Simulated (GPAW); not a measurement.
**Cost against accuracy in the optics of SiNi3**

How far do the settings move the optical read-outs of SiNi3? The cell comes from an older database entry, whose edges can differ from later determinations, mostly by under a per cent.

Method: DFT, PBE, plane-wave PAW (GPAW data sets), scalar-relativistic, RPA, optical limit, in GPAW 26.7.0.

The database entry behind the starting cell differs from later determinations by our own check (an axis about 0.9 % long against later determinations), so it need not match the best structure at ambient conditions.

## Step 1: Set-up

It takes space group Pm-3m (No. 221, cubic). The conventional cell has a = 3.542 Å, b = 3.542 Å, c = 3.542 Å, α = 90.00°, β = 90.00°, γ = 90.00°. Ni has 8 Ni at 2.50 Å and 4 Si at 2.50 Å nearest. Si has 12 Ni at 2.50 Å nearest. Farther neighbours are not listed.

As a file:

```xyz
4
Lattice="3.5420 0.0000 0.0000 0.0000 3.5420 0.0000 0.0000 0.0000 3.5420" Properties=species:S:1:pos:R:3 pbc="T T T"
Ni    1.7710    1.7710    0.0000
Ni    1.7710    0.0000    1.7710
Ni    0.0000    1.7710    1.7710
Si    0.0000    0.0000    0.0000
```

## Step 2: Dielectric function, RPA

Transitions between filled and empty bands, summed over the zone, give the optical response, so mesh, band count and broadening shape it.

The induced potential is part of this response.

Input file df.py:

```python
from gpaw.response.df import DielectricFunction

df = DielectricFunction('full.gpw', frequencies={'type': 'nonlinear', 'domega0': 0.03, 'omega2': 8},
                        ecut=50,
                        eta=0.05,
                        nbands=50,
                        rate=0.03,
                        txt='df.txt')
for direction in ['x']:
    df.get_dielectric_function(xc='RPA', direction=direction, filename=f'df_{direction}.csv')
```

Launch:

```sh
OMP_NUM_THREADS=1 python df.py
```

Numbers of over 12 decimals in the logs are rounded to 6 here.

What it wrote:

```text
Using integrator: PointIntegrator
NonLinearFrequencyDescriptor(from 0.000 to 96.040 eV, 537 points)
Nonperiodic BCs:  [False False False]
Using integrator: PointIntegrator
NonLinearFrequencyDescriptor(from 0.000 to 96.040 eV, 537 points)
Nonperiodic BCs:  [False False False]
Using integrator: PointIntegrator

Calculating chi0 body with:
    Ground state adapter containing:
    Number of spins: 2
    Number of kpoints: 1000
    Number of irreducible kpoints: 56
    Number of completely occupied states: 22
    Number of partially occupied states: 28

[...]
Integral kind: spectral function wings

Calculating drude chi0 with:
    Number of frequency points:537
    Plasma frequency decay rate: 0.03 eV

    Ground state adapter containing:
    Number of spins: 2
    Number of kpoints: 1000
    Number of irreducible kpoints: 56
    Number of completely occupied states: 22
    Number of partially occupied states: 28

Symmetries of q_c:
    Direct symmetries (Uq -> q): 48
    Indirect symmetries (TUq -> q): 0
In total 48 allowed symmetries.

56 groups of equivalent kpoints. 94.400000% reduction.

Integral kind: intraband
Plasma frequency:
[[1.53-0.j 0.  -0.j 0.  +0.j]
 [0.  +0.j 1.53-0.j 0.  +0.j]
 [0.  +0.j 0.  +0.j 1.53-0.j]]
```

The job ended after 43 s (1 thread of Intel Xeon Platinum 8375C at 2.90GHz (Ice Lake), shared host; peak memory 0.26 GiB).

The Im ε, E ∥ x has structure finer than the step of the table below, so its rows give means over 0.5 eV, whole bins alone (the curve runs from 0.305 to 15.0 eV). Peaks (eV: height): 1.04: 89.6, 1.38: 65.7.

Sum at mesh points, not converged in k. The Im ε, E ∥ x by photon energy; means over each step:

photon energy (eV), Im ε, E ∥ x and a bar:
```
      1.0       58.6 ##############################
      1.5       50.6 ##########################
      2.0       22.2 ###########
      2.5       12.3 ######
      3.0        8.2 ####
      3.5        6.8 ###
      4.0        7.6 ###
      4.5        9.5 ####
      5.0        8.8 ####
      5.5        9.0 ####
      6.0        8.5 ####
      6.5        6.5 ###
      7.0        5.9 ##
      7.5        4.9 ##
      8.0        4.7 ##
      8.5        4.2 ##
      9.0        4.3 ##
      9.5        3.9 #
     10.0        3.3 #
     10.5        2.8 #
     11.0        2.2 #
     11.5        1.8 
     12.0        1.5 
     12.5        1.7 
     13.0        1.7 
     13.5        1.5 
     14.0        1.2 
     14.5        1.1
```

## Step 3: Local-field cutoff, 15 eV

Local fields come from the short-wavelength part of the response; the cutoff sets how many plane waves describe it.

df.py, as its differences from that of step 2:

```diff
@@ -3,3 +3,3 @@
 df = DielectricFunction('full.gpw', frequencies={'type': 'nonlinear', 'domega0': 0.03, 'omega2': 8},
-                        ecut=50,
+                        ecut=15,
                         eta=0.05,
```

Launch:

```sh
OMP_NUM_THREADS=1 python df.py
```

What it wrote:

```text
Using integrator: PointIntegrator
NonLinearFrequencyDescriptor(from 0.000 to 96.040 eV, 537 points)
Nonperiodic BCs:  [False False False]
Using integrator: PointIntegrator
NonLinearFrequencyDescriptor(from 0.000 to 96.040 eV, 537 points)
Nonperiodic BCs:  [False False False]
Using integrator: PointIntegrator

Calculating chi0 body with:
    Ground state adapter containing:
    Number of spins: 2
    Number of kpoints: 1000
    Number of irreducible kpoints: 56
    Number of completely occupied states: 22
    Number of partially occupied states: 28

[...]
Integral kind: spectral function wings

Calculating drude chi0 with:
    Number of frequency points:537
    Plasma frequency decay rate: 0.03 eV

    Ground state adapter containing:
    Number of spins: 2
    Number of kpoints: 1000
    Number of irreducible kpoints: 56
    Number of completely occupied states: 22
    Number of partially occupied states: 28

Symmetries of q_c:
    Direct symmetries (Uq -> q): 48
    Indirect symmetries (TUq -> q): 0
In total 48 allowed symmetries.

56 groups of equivalent kpoints. 94.400000% reduction.

Integral kind: intraband
Plasma frequency:
[[1.53-0.j 0.  -0.j 0.  +0.j]
 [0.  +0.j 1.53-0.j 0.  +0.j]
 [0.  +0.j 0.  +0.j 1.53-0.j]]
```

Run time: 39 s. Hardware: 1 thread; peak memory 0.25 GiB.

The local-field cutoff is low, so local fields may not be converged.

The Im ε has structure finer than the step of the table below, so its rows give means over 0.5 eV, whole bins alone (the curve runs from 0.305 to 15.0 eV). Peaks (eV: height): base run 1.04: 89.6, 1.38: 65.7; local-field cutoff, 15 eV 1.04: 89.6, 1.38: 65.6.

The runs together. The Im ε by photon energy; means over each step:

```tsv
photon energy (eV)	base run	local-field cutoff, 15 eV
1.0	58.6	58.6
1.5	50.6	50.5
2.0	22.2	22.2
2.5	12.3	12.3
3.0	8.23	8.23
3.5	6.82	6.84
4.0	7.57	7.59
4.5	9.49	9.62
5.0	8.82	8.97
5.5	9.01	9.05
6.0	8.51	8.49
6.5	6.49	6.46
7.0	5.89	5.87
7.5	4.90	4.89
8.0	4.70	4.70
8.5	4.23	4.20
9.0	4.27	4.26
9.5	3.90	3.87
10.0	3.34	3.32
10.5	2.76	2.75
11.0	2.22	2.21
11.5	1.79	1.78
12.0	1.51	1.51
12.5	1.66	1.66
13.0	1.74	1.73
13.5	1.53	1.53
14.0	1.22	1.21
14.5	1.12	1.13
```

## Step 4: Fewer bands

Transitions reach only as high as the empty bands summed, and the bands left out also lower the static response.

df.py, as its differences from that of step 3:

```diff
@@ -3,5 +3,5 @@
 df = DielectricFunction('full.gpw', frequencies={'type': 'nonlinear', 'domega0': 0.03, 'omega2': 8},
-                        ecut=15,
+                        ecut=50,
                         eta=0.05,
-                        nbands=50,
+                        nbands=34,
                         rate=0.03,
```

Launch:

```sh
OMP_NUM_THREADS=1 python df.py
```

What it wrote:

```text
Using integrator: PointIntegrator
NonLinearFrequencyDescriptor(from 0.000 to 80.325 eV, 520 points)
Nonperiodic BCs:  [False False False]
Using integrator: PointIntegrator
NonLinearFrequencyDescriptor(from 0.000 to 80.325 eV, 520 points)
Nonperiodic BCs:  [False False False]
Using integrator: PointIntegrator

Calculating chi0 body with:
    Ground state adapter containing:
    Number of spins: 2
    Number of kpoints: 1000
    Number of irreducible kpoints: 56
    Number of completely occupied states: 22
    Number of partially occupied states: 28

[...]
Integral kind: spectral function wings

Calculating drude chi0 with:
    Number of frequency points:520
    Plasma frequency decay rate: 0.03 eV

    Ground state adapter containing:
    Number of spins: 2
    Number of kpoints: 1000
    Number of irreducible kpoints: 56
    Number of completely occupied states: 22
    Number of partially occupied states: 28

Symmetries of q_c:
    Direct symmetries (Uq -> q): 48
    Indirect symmetries (TUq -> q): 0
In total 48 allowed symmetries.

56 groups of equivalent kpoints. 94.400000% reduction.

Integral kind: intraband
Plasma frequency:
[[1.53-0.j 0.  -0.j 0.  +0.j]
 [0.  +0.j 1.53-0.j 0.  +0.j]
 [0.  +0.j 0.  +0.j 1.53-0.j]]
```

It took 23 s on 1 thread; peak memory 0.26 GiB.

The runs together. Table of Im ε by photon energy; read off at these points:

```tsv
photon energy (eV)	base run	fewer bands
0.50	24.8	24.8
1.00	71.3	71.1
1.38	65.3	65.1
1.50	53.0	52.9
2.00	22.6	22.6
2.50	11.3	11.3
3.00	7.57	7.57
3.50	6.33	6.31
4.00	8.09	8.06
4.50	7.86	7.86
5.00	9.30	9.38
5.50	8.28	8.30
6.00	7.72	7.76
6.50	6.25	6.27
7.00	6.57	6.60
7.50	5.51	5.53
8.00	4.18	4.17
8.50	4.33	4.29
9.00	4.63	4.60
9.50	3.82	3.81
10.00	3.48	3.46
10.50	2.88	2.86
11.00	2.02	1.96
11.50	1.72	1.55
12.00	1.51	1.19
12.50	1.65	-
13.00	1.98	-
13.50	1.47	-
14.00	1.17	-
14.50	1.13	-
```

The most distinct maxima of the Im ε (base run) lie at 1.04 and 1.38 eV, the highest at 1.04 eV.

## Step 5: Another setting tried

In this try the input is made faulty on purpose, to show what that does.

df.py, as its differences from that of step 4:

```diff
@@ -4,4 +4,4 @@
                         ecut=50,
-                        eta=0.05,
-                        nbands=34,
+                        eta=2.0,
+                        nbands=50,
                         rate=0.03,
```

Launch:

```sh
OMP_NUM_THREADS=1 python df.py
```

What it wrote:

```text
Using integrator: PointIntegrator
NonLinearFrequencyDescriptor(from 0.000 to 96.040 eV, 537 points)
Nonperiodic BCs:  [False False False]
Using integrator: PointIntegrator
NonLinearFrequencyDescriptor(from 0.000 to 96.040 eV, 537 points)
Nonperiodic BCs:  [False False False]
Using integrator: PointIntegrator

Calculating chi0 body with:
    Ground state adapter containing:
    Number of spins: 2
    Number of kpoints: 1000
    Number of irreducible kpoints: 56
    Number of completely occupied states: 22
    Number of partially occupied states: 28

    Linear response parametrization:
    q_c: [0.0, 0.0, 0.0]
    Number of frequency points: 537
    Planewave cutoff: 50.0
    Number of bands: 50
    Number of planewaves: 33
    Broadening (eta): 2.0

Integrating chi0 body.

Symmetries of q_c:
    Direct symmetries (Uq -> q): 48
    Indirect symmetries (TUq -> q): 0
In total 48 allowed symmetries.

56 groups of equivalent kpoints. 94.400000% reduction.

Integral kind: spectral function

Calculating chi0 optical extensions with:
    Ground state adapter containing:
    Number of spins: 2
    Number of kpoints: 1000
    Number of irreducible kpoints: 56
    Number of completely occupied states: 22
    Number of partially occupied states: 28

    Linear response parametrization:
    Number of frequency points: 537
    Planewave cutoff: 50.0
    Number of bands: 50
    Number of planewaves: 33
    Broadening (eta): 2.0
Integrating chi0 head and wings.

Symmetries of q_c:
    Direct symmetries (Uq -> q): 48
    Indirect symmetries (TUq -> q): 0
In total 48 allowed symmetries.

56 groups of equivalent kpoints. 94.400000% reduction.

Integral kind: spectral function wings

Calculating drude chi0 with:
    Number of frequency points:537
    Plasma frequency decay rate: 0.03 eV

    Ground state adapter containing:
    Number of spins: 2
    Number of kpoints: 1000
    Number of irreducible kpoints: 56
    Number of completely occupied states: 22
    Number of partially occupied states: 28

Symmetries of q_c:
    Direct symmetries (Uq -> q): 48
    Indirect symmetries (TUq -> q): 0
In total 48 allowed symmetries.

56 groups of equivalent kpoints. 94.400000% reduction.

Integral kind: intraband
Plasma frequency:
[[1.53-0.j 0.  -0.j 0.  +0.j]
 [0.  +0.j 1.53-0.j 0.  +0.j]
 [0.  +0.j 0.  +0.j 1.53-0.j]]
```

Wall time 42 s (1 thread); peak memory 0.26 GiB.

The run finished. A setting was moved off its sound value on purpose, so it serves as a test and not as the result.

The fault put into the input: a broadening of electronvolts.

The cure is to go back to the base run's input.

The Im ε has structure finer than the step of the table below, so its rows give means over 0.5 eV, whole bins alone (the curve runs from 0.305 to 15.0 eV). Peaks (eV: height): sound run 1.04: 89.6, 1.38: 65.7; this run 1.99: 9.81.

The runs together. Im ε against photon energy; means over each step:

```tsv
photon energy (eV)	sound run	this run
1.0	58.6	7.53
1.5	50.6	9.28
2.0	22.2	9.78
2.5	12.3	9.42
3.0	8.23	8.73
3.5	6.82	8.04
4.0	7.57	7.48
4.5	9.49	7.03
5.0	8.82	6.66
5.5	9.01	6.29
6.0	8.51	5.91
6.5	6.49	5.51
7.0	5.89	5.11
7.5	4.90	4.72
8.0	4.70	4.36
8.5	4.23	4.02
9.0	4.27	3.71
9.5	3.90	3.41
10.0	3.34	3.11
10.5	2.76	2.83
11.0	2.22	2.57
11.5	1.79	2.33
12.0	1.51	2.12
12.5	1.66	1.95
13.0	1.74	1.79
13.5	1.53	1.64
14.0	1.22	1.51
14.5	1.12	1.39
```

## Step 6: Broadening, 0.3 eV

The broadening is typed; it stands in for lifetimes and for the finite mesh, and it sets peak heights.

df.py, as its differences from that of step 5:

```diff
@@ -4,3 +4,3 @@
                         ecut=50,
-                        eta=2.0,
+                        eta=0.3,
                         nbands=50,
```

Launch:

```sh
OMP_NUM_THREADS=1 python df.py
```

What it wrote:

```text
Using integrator: PointIntegrator
NonLinearFrequencyDescriptor(from 0.000 to 96.040 eV, 537 points)
Nonperiodic BCs:  [False False False]
Using integrator: PointIntegrator
NonLinearFrequencyDescriptor(from 0.000 to 96.040 eV, 537 points)
Nonperiodic BCs:  [False False False]
Using integrator: PointIntegrator

Calculating chi0 body with:
    Ground state adapter containing:
    Number of spins: 2
    Number of kpoints: 1000
    Number of irreducible kpoints: 56
    Number of completely occupied states: 22
    Number of partially occupied states: 28

[...]
Integral kind: spectral function wings

Calculating drude chi0 with:
    Number of frequency points:537
    Plasma frequency decay rate: 0.03 eV

    Ground state adapter containing:
    Number of spins: 2
    Number of kpoints: 1000
    Number of irreducible kpoints: 56
    Number of completely occupied states: 22
    Number of partially occupied states: 28

Symmetries of q_c:
    Direct symmetries (Uq -> q): 48
    Indirect symmetries (TUq -> q): 0
In total 48 allowed symmetries.

56 groups of equivalent kpoints. 94.400000% reduction.

Integral kind: intraband
Plasma frequency:
[[1.53-0.j 0.  -0.j 0.  +0.j]
 [0.  +0.j 1.53-0.j 0.  +0.j]
 [0.  +0.j 0.  +0.j 1.53-0.j]]
```

Elapsed: 45 s, on 1 thread; peak memory 0.26 GiB.

The Im ε has structure finer than the step of the table below, so its rows give means over 0.5 eV, whole bins alone (the curve runs from 0.305 to 15.0 eV). Peaks (eV: height): base run 1.04: 89.6, 1.38: 65.7; broadening, 0.3 eV 1.14: 44.0.

The runs together. Table of Im ε by photon energy; means over each step:

```tsv
photon energy (eV)	base run	broadening, 0.3 eV
1.0	58.6	40.0
1.5	50.6	38.4
2.0	22.2	23.1
2.5	12.3	14.0
3.0	8.23	9.71
3.5	6.82	8.00
4.0	7.57	8.09
4.5	9.49	8.67
5.0	8.82	8.65
5.5	9.01	8.44
6.0	8.51	7.80
6.5	6.49	6.60
7.0	5.89	5.82
7.5	4.90	5.13
8.0	4.70	4.69
8.5	4.23	4.29
9.0	4.27	4.11
9.5	3.90	3.78
10.0	3.34	3.30
10.5	2.76	2.80
11.0	2.22	2.33
11.5	1.79	1.94
12.0	1.51	1.71
12.5	1.66	1.70
13.0	1.74	1.68
13.5	1.53	1.51
14.0	1.22	1.30
14.5	1.12	1.18
```

## Step 7: Coarser mesh, 6×6×6

A change of the response mesh tests the sum over the zone.

This step: DFT, PBE, plane-wave PAW (GPAW data sets), scalar-relativistic, bands at fixed density (GPAW 26.7.0).

Input file nscf.py:

```python
from ase.dft.bandgap import bandgap
from gpaw import GPAW, FermiDirac

calc = GPAW('gs.gpw').fixed_density(kpts={'size': (6, 6, 6), 'gamma': True}, nbands=56, convergence={'bands': 50},
                                    occupations=FermiDirac(0.05), txt='nscf.txt')
print('gap (eV)', bandgap(calc, output=None)[0])
print('direct gap (eV)', bandgap(calc, direct=True, output=None)[0])
print('top band over the Fermi level (eV)', min(calc.get_eigenvalues(kpt=k)[49] for k in range(len(calc.get_ibz_k_points()))) - calc.get_fermi_level())
calc.write('full.gpw', mode='all')
```

Launch:

```sh
OMP_NUM_THREADS=1 python nscf.py
```

What it wrote:

```text
Diagonalizing LCAO Hamiltonian
Converting LCAO to pw mode
convergence criteria:
- Maximum integral of absolute [eigenst]ate change: 4e-08 eV^2 / valence electron
maximum number of iterations: 150

SCF iterations
|iter     |      energy | eigst |  dens |  magmom |
|iter:   1||             | +2.62 |       |  +0.0002|
|iter:   2||             | +1.62 |       |  +0.0002|
|iter:   3||             | +0.48 |       |  +0.0002|
[...]
|iter:  10||             | -6.37 |       |  +0.0002|
|iter:  11||             | -7.20 |       |  +0.0002|
|iter:  12||             | -7.77c|       |  +0.0002|
SCF steps: 12
  __  _  _
 | _ |_)|_||  |
 |__||  | ||/\| - 26.7.0

Versions:
  Python: 3.12.14
  ASE:    3.29.0
  Numpy:  2.5.5
  Scipy:  1.18.1
  Libxc:  7.0.0

Input parameters:
  mode=PW(ecut=500.0),
  convergence={'bands': 50},
  gpts=array([20, 20, 20]),
  kpts=MonkhorstPack(size=(6, 6, 6), gamma=True),
  maxiter=150,
  nbands=56,
  occupations=Occupations(name='fermi-dirac', width=0.05, fixmagmom=False),
  parallel={},
  xc=XC(name='PBE')

--- standard output ---
gap (eV) 0.0
direct gap (eV) 0.0
top band over the Fermi level (eV) 25.716165
```

The job ended after 51 s (1 thread; peak memory 0.21 GiB).

## Step 8: Dielectric function on the coarser mesh, 6×6×6

The spectrum is a sum over the zone, so the mesh is the first thing to converge.

This step: DFT, PBE, plane-wave PAW (GPAW data sets), scalar-relativistic, RPA, optical limit (GPAW 26.7.0).

df.py, as its differences from that of step 6:

```diff
@@ -4,3 +4,3 @@
                         ecut=50,
-                        eta=0.3,
+                        eta=0.05,
                         nbands=50,
```

Launch:

```sh
OMP_NUM_THREADS=1 python df.py
```

What it wrote:

```text
Using integrator: PointIntegrator
NonLinearFrequencyDescriptor(from 0.000 to 96.040 eV, 537 points)
Nonperiodic BCs:  [False False False]
Using integrator: PointIntegrator
NonLinearFrequencyDescriptor(from 0.000 to 96.040 eV, 537 points)
Nonperiodic BCs:  [False False False]
Using integrator: PointIntegrator

Calculating chi0 body with:
    Ground state adapter containing:
    Number of spins: 2
    Number of kpoints: 216
    Number of irreducible kpoints: 20
    Number of completely occupied states: 22
    Number of partially occupied states: 28

[...]
Integral kind: spectral function wings

Calculating drude chi0 with:
    Number of frequency points:537
    Plasma frequency decay rate: 0.03 eV

    Ground state adapter containing:
    Number of spins: 2
    Number of kpoints: 216
    Number of irreducible kpoints: 20
    Number of completely occupied states: 22
    Number of partially occupied states: 28

Symmetries of q_c:
    Direct symmetries (Uq -> q): 48
    Indirect symmetries (TUq -> q): 0
In total 48 allowed symmetries.

20 groups of equivalent kpoints. 90.740741% reduction.

Integral kind: intraband
Plasma frequency:
[[1.33+0.j 0.  +0.j 0.  +0.j]
 [0.  +0.j 1.33+0.j 0.  +0.j]
 [0.  +0.j 0.  +0.j 1.33+0.j]]
```

It took 19 s on 1 thread; peak memory 0.25 GiB.

The sum runs over mesh points 0.30 Å⁻¹ apart with no interpolation, so peaks are partly noise of the mesh, and the Drude plasma energy, a sum over the Fermi surface, isn't converged.

The Im ε has structure finer than the step of the table below, so its rows give means over 0.5 eV, whole bins alone (the curve runs from 0.305 to 15.0 eV). Peaks (eV: height): base run 1.04: 89.6, 1.38: 65.7; dielectric function on the coarser mesh, 6×6×6 0.72: 91.8, 1.14: 112, 1.84: 46.2.

The runs together. The Im ε by photon energy; means over each step:

```tsv
photon energy (eV)	base run	dielectric function on the coarser mesh, 6×6×6
1.0	58.6	58.9
1.5	50.6	40.0
2.0	22.2	28.7
2.5	12.3	10.8
3.0	8.23	8.23
3.5	6.82	6.72
4.0	7.57	8.05
4.5	9.49	9.45
5.0	8.82	7.81
5.5	9.01	9.37
6.0	8.51	8.57
6.5	6.49	7.20
7.0	5.89	5.93
7.5	4.90	4.19
8.0	4.70	4.43
8.5	4.23	3.90
9.0	4.27	5.26
9.5	3.90	4.59
10.0	3.34	2.86
10.5	2.76	1.98
11.0	2.22	2.03
11.5	1.79	2.04
12.0	1.51	1.66
12.5	1.66	2.12
13.0	1.74	1.58
13.5	1.53	1.41
14.0	1.22	1.31
14.5	1.12	1.04
```

## Step 9: What came out

What this shows: The carriers' damping of 0.03 eV is typed, not computed; it shapes the response at the lowest energies. The magnetic state comes from one start and need not be the lowest. In this version of GPAW the matrix elements of the optical limit are incomplete, which can lower ε − 1 by up to a tenth where first-row anions or d states rule, and shift it by more in d metals. GPAW's carrier term has the form −ωp²/(ω + i·rate)², which damps like twice the rate and fails at low energy, so the curves leave the lowest energies out. In the base run the sum runs over mesh points 0.18 Å⁻¹ apart with no interpolation, so peaks are partly noise of the mesh, and the Drude plasma energy, a sum over the Fermi surface, isn't converged.

[Machine, clock and banner lines and Python warnings are left out of the logs.]

[Logs are printed without paths, hosts, clocks, repeated set-up lines and the standing remarks that a program may print on its own settings, such as how far it seeks lower states.]

[Hosts, paths, dates, database ids (printed as entryN), source tags and the programs' standing remarks are cut or masked in the printed files.]
